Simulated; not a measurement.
# FeH2SO (model structure) sheet: optical absorption

A sheet has no bulk dielectric constant, so the results for FeH2SO (model structure) are given per area. The cell was made here by substitution or stacking, whether or not such a phase is known.

Program: an electronic-structure code. Level of theory: DFT, PBE+U, plane-wave PAW, default files, scalar-relativistic, independent-particle optical response without local fields. Results are calculated unless marked as measured.

This is a report of a sequence of runs, with most program output left out.

## 1. Starting point

The cell holds 5 atoms: 1 Fe, 1 S, 1 O and 2 H. Its edges and angles: a = 3.667 Å, b = 3.667 Å, c = 32.556 Å, α = 90.0°, β = 90.0°, γ = 59.8°. The O of the upper face replaced by S in a single layer of FeH2O2. Vacuum lies along c. The height across the vacuum is the one that the program set for its solve, not the one typed.

The relaxation below was cut short; later steps start from its lowest step, where forces are still under 0.25 eV/Å.

## 2. Relaxation

The structure was built or cut out here, so it is relaxed before any spectrum is computed.

This step: DFT, PBE+U, plane-wave PAW, default files, scalar-relativistic, relaxation.

Contents of input.yaml:

```yaml
crystal:
  lattice:
    - [3.66701486, 0.0, 0.0]
    - [1.84329725, 3.17005572, 0.0]
    - [0.0, 0.0, 19.952505]
  atoms:
    - { symbol: Fe, position: [0.31805326, 0.33294726, 0.5], spin: 3.0 }
    - { symbol: S, position: [0.0, 0.0, 0.5576449] }
    - { symbol: O, position: [0.65100051, 0.65100051, 0.4423551] }
    - { symbol: H, position: [0.08579636, 0.91255936, 0.60971219] }
    - { symbol: H, position: [0.73844115, 0.56520415, 0.39028781] }
  periodic: [true, true, false]
magnetization:
  spin_polarized: true
kpoints:
  mp_grid: { grid: [8, 8, 1] }
scf:
  occupations: { method: fermi_dirac, width: 0.05 }
hamiltonian:
  xc: pbe
  pseudopotentials: { kind: paw }
  hubbard: [{ species: Fe, l: d, u_eff: 5.3 }]
output:
  forces: true
  stress: true
relax:
  f_tol: 0.02
  max_steps: 50
  cell: {}
```

Command:

```
$ dft run input.yaml --threads 4 --pin off --max-ram 8192MiB --backend cpu --events-out ev --progress --plain --runs-dir out
```

The job ended after 12 min (4 threads of Intel Xeon 6975P-C (Granite Rapids), shared host; peak memory 1.4 GiB).

With the open boundary the program solves in a cell lengthened to 32.6 Å along the normal; volumes below are of that cell.

The program's message: “Error: variable-cell relaxation did not converge after 51 `relax_step` rows, as none of its last 4 fresh-basis SCF(s) at a relaxed cell met both thresholds with a finite energy. The last misses `relax …”

## 3. Ground state and bands

First the ground state: is it a metal or has it a gap?

This step: DFT, PBE+U, plane-wave PAW, default files, scalar-relativistic, ground state.

Contents of input.yaml:

```yaml
crystal:
  lattice:
    - [3.5329770802, -0.7648375477, 0.0]
    - [1.1147348591, 3.8712205316, 0.0]
    - [0.0, 0.0, 32.5561320781]
  atoms:
    - { symbol: Fe, position: [0.1144060241, 0.530721124, 0.3022003295], spin: 3.0 }
    - { symbol: S, position: [0.0554769945, 0.0309075787, 0.3434832755] }
    - { symbol: O, position: [0.6100189193, 0.531030353, 0.2723952821] }
    - { symbol: H, position: [0.3917767581, 1.0121850224, 0.3623329881] }
    - { symbol: H, position: [0.6216125841, 0.3568672019, 0.2517499424] }
  periodic: [true, true, false]
magnetization:
  spin_polarized: true
kpoints:
  mp_grid: { grid: [7, 7, 1] }
  band_path:
    path:
      - [0.0, 0.0, 0.0]
      - [0.0, 0.5, 0.0]
      - [0.47201149, 0.53530911, 0.0]
      - [0.5, 0.5, 0.0]
      - [0.52798851, 0.46469089, 0.0]
      - [0.5, 0.0, 0.0]
      - [0.0, 0.0, 0.0]
    npoints: 10
scf:
  occupations: { method: fermi_dirac, width: 0.05 }
  n_extra_bands: 11
hamiltonian:
  xc: pbe
  pseudopotentials: { kind: paw }
  hubbard: [{ species: Fe, l: d, u_eff: 5.3 }]
output:
  forces: true
  stress: true
  populations: true
  write_bands: true
```

Wall time 32 s (4 threads); peak memory 1.5 GiB.

This step gave:

- free energy: -5980.5085 eV
- Fermi energy: -4.010 eV
- gap by band count: 2.802 eV
- magnetization: 4.000 μB
- absolute magnetization: 4.021 μB
- site moments: 3.357, 0.007903, 0.02541, 0.003677, 0.002855 μB
- electrons: 30
- symmetry operations: 1
- gap on the k-mesh: 2.802 eV
- gap on the path: 2.798 eV

There is a gap, 2.80 eV on the path, so no carriers' term is needed. The cell is left with forces up to 0.01 eV/Å after its relaxation.

Both spins together. The electronic bands at the labelled points (eV, zero at the Fermi level; v1 is the highest filled band, c1 the lowest empty one):

```
  point     v4     v3     v2     v1    c1    c2    c3    c4
      Γ  -2.70  -1.92  -1.74  -1.46  1.36  1.58  2.31  2.65
halfway  -2.82  -2.34  -1.85  -1.65  2.03  2.21  2.32  2.58
      Y  -2.79  -2.61  -1.79  -1.71  2.27  2.42  2.71  3.04
halfway  -2.79  -2.76  -2.24  -2.15  2.21  2.27  2.62  3.09
      H  -2.91  -2.90  -2.41  -2.35  1.97  2.26  2.33  2.70
halfway  -2.92  -2.89  -2.42  -2.36  1.96  2.26  2.32  2.69
      C  -2.92  -2.89  -2.42  -2.36  1.95  2.26  2.31  2.69
halfway  -2.92  -2.89  -2.42  -2.36  1.96  2.26  2.32  2.69
     H1  -2.91  -2.90  -2.41  -2.35  1.97  2.26  2.33  2.70
halfway  -2.90  -2.32  -2.04  -1.94  2.20  2.29  2.46  3.05
      X  -2.48  -1.90  -1.69  -1.44  2.19  2.40  2.61  3.26
halfway  -2.61  -2.05  -1.82  -1.47  2.18  2.29  2.48  2.69
      Γ  -2.70  -1.92  -1.74  -1.46  1.36  1.58  2.31  2.65
```

## 4. Spectrum

The spectrum is a sum over vertical transitions between filled and empty bands at the fixed density, so many empty bands are needed.

This step: DFT, PBE+U, plane-wave PAW, default files, scalar-relativistic, independent-particle optical response without local fields.

input.yaml, the sections that differ from step 3:

```yaml
kpoints:
  mp_grid: { grid: [7, 7, 1] }
scf:
  occupations: { method: gaussian, width: 0.02 }
output:
  optics:
    e_range: [0, 15]
    de: 0.05
    sigma: 0.1
    nscf_kmesh: { grid: [10, 10, 1] }
    bands: { spectra_wanted_up_to: 15 }
# crystal, magnetization, hamiltonian: as in step 3
```

Run time: 2.9 min. Hardware: 4 threads; peak memory 3.7 GiB.

Read-outs, printed or worked out from the files:

| Quantity | Value |
| --- | --- |
| site moments | 3.357, 0.007903, 0.02543, 0.003679, 0.002852 μB |
| static polarisability along x | 1.087 Å |
| onset (0.5 % absorbance, or the direct gap if higher) | 4.035 eV |
| strongest absorbance peak | 10.61 eV |
| peak absorbance | 9.696 % |
| least direct gap on the mesh | 2.815 eV |
| bands summed | 91 |
| spectra valid up to | 20.00 eV |
| program's estimate of the k-sum error in Im epsilon | 0.05 % |
| electrons in the f-sum | 14.19 |

The absorbance of the free sheet has structure finer than the step of the table below, so its rows give means over 0.5 eV, whole bins alone (the curve runs from 0 to 15 eV). Peaks (eV: height): E ∥ x 6.25: 6.80, 7.70: 8.04, 9.15: 8.44, 10.60: 9.69; E ∥ y 4.50: 3.90, 5.45: 6.07, 6.30: 6.23, 8.50: 8.15, 9.50: 7.88, 10.60: 6.74.

Table of absorbance of the free sheet by photon energy; means over each step:

```
photon energy (eV)  E ∥ x (%)  E ∥ y (%)
               2.0          0          0
               2.5    0.00196    0.00360
               3.0      0.190      0.234
               3.5      0.382      0.325
               4.0      0.651      0.780
               4.5       1.80       3.45
               5.0       2.84       3.38
               5.5       4.78       5.34
               6.0       6.33       5.47
               6.5       5.83       5.54
               7.0       6.51       5.63
               7.5       7.17       6.42
               8.0       6.85       6.80
               8.5       6.36       7.55
               9.0       7.52       6.38
               9.5       7.93       7.49
              10.0       8.46       5.76
              10.5       9.22       6.20
              11.0       8.85       6.01
              11.5       7.08       6.02
              12.0       5.77       5.59
              12.5       4.81       5.31
              13.0       3.88       4.75
              13.5       3.31       4.41
              14.0       3.23       4.04
              14.5       3.07       3.93
```

The Im polarisability per area has structure finer than the step of the table below, so its rows give means over 0.5 eV, whole bins alone (the curve runs from 0 to 15 eV). Peaks (eV: height): E ∥ x 5.90: 1.87, 6.95: 1.79, 7.70: 1.79, 9.15: 1.59, 10.60: 1.59; E ∥ y 4.45: 1.43, 5.45: 1.86, 6.25: 1.66, 7.65: 1.60, 8.45: 1.65, 9.50: 1.42.

Table of Im polarisability per area by photon energy; means over each step:

```
photon energy (eV)  E ∥ x (Å)  E ∥ y (Å)
               2.0          0          0
               2.5    0.00113    0.00207
               3.0     0.0972      0.121
               3.5      0.172      0.147
               4.0      0.254      0.303
               4.5      0.639       1.25
               5.0      0.915       1.10
               5.5       1.43       1.61
               6.0       1.77       1.52
               6.5       1.50       1.42
               7.0       1.57       1.34
               7.5       1.62       1.44
               8.0       1.45       1.43
               8.5       1.26       1.51
               9.0       1.42       1.19
               9.5       1.43       1.34
              10.0       1.45      0.963
              10.5       1.52      0.990
              11.0       1.39      0.913
              11.5       1.05      0.876
              12.0      0.804      0.776
              12.5      0.637      0.705
              13.0      0.488      0.603
              13.5      0.399      0.537
              14.0      0.374      0.473
              14.5      0.344      0.444
```

The Re polarisability per area by photon energy:

```
photon energy (eV)  E ∥ x (Å)  E ∥ y (Å)
               0.0       1.09       1.10
               0.5       1.09       1.10
               1.0       1.11       1.12
               1.5       1.14       1.16
               2.0       1.19       1.22
               2.5       1.28       1.32
               3.0       1.44       1.46
               3.5       1.49       1.54
               4.0       1.75       2.03
               4.5       1.73       1.57
               5.0       1.88       1.73
               5.5       1.86       1.12
               6.0       1.08      0.768
               6.5      0.599      0.483
               7.0      0.601      0.579
               7.5      0.620      0.693
               8.0      0.218      0.379
               8.5      0.346    0.00440
               9.0      0.387     0.0684
               9.5      0.289     -0.137
              10.0    -0.0637     -0.274
              10.5     -0.177     -0.113
              11.0     -0.576     -0.202
              11.5     -0.792     -0.293
              12.0     -0.721     -0.339
              12.5     -0.707     -0.376
              13.0     -0.597     -0.382
              13.5     -0.487     -0.341
              14.0     -0.430     -0.330
              14.5     -0.441     -0.285
              15.0     -0.380     -0.269
```

## 5. What came out

```yaml
gap_on_the_path: 2.80 eV
static_polarisability_along_x: 1.09 Å
onset_0p5_absorbance_or_the_direct_gap_if_higher: 4.04 eV
strongest_absorbance_peak: 10.6 eV
peak_absorbance: 9.70 %
```

At this level (PBE+U, independent particles) the FeH2SO sheet has a static in-plane polarisability of 1.09 Å and absorbs 0.0 % of green light at normal incidence (E ∥ x). The absorbance passes 0.5 % only at 4.04 eV, 1.22 eV above the least direct gap: the lowest transitions are weak or forbidden for this polarisation, or few states take part. In the base run the highest peak of the absorbance is 9.7 % of normally incident light, at 10.61 eV (E ∥ x, up to 15 eV). Excitons and phonon-assisted transitions are missing, and so are local fields. In the base run ε includes the program's bounded estimate of what the bands above those summed add. The magnetic state comes from one start and need not be the lowest. In the base run the cell is 32.6 Å high, and the in-plane polarisability is (ε − 1) times that height over 4π; a run in another cell uses its own height.

[Logs are printed without paths, hosts, clocks, repeated set-up lines and the standing remarks that a program may print on its own settings, such as how far it seeks lower states.]

[Hosts, paths, dates, database ids (printed as entryN), source tags and the programs' standing remarks are cut or masked in the printed files.]
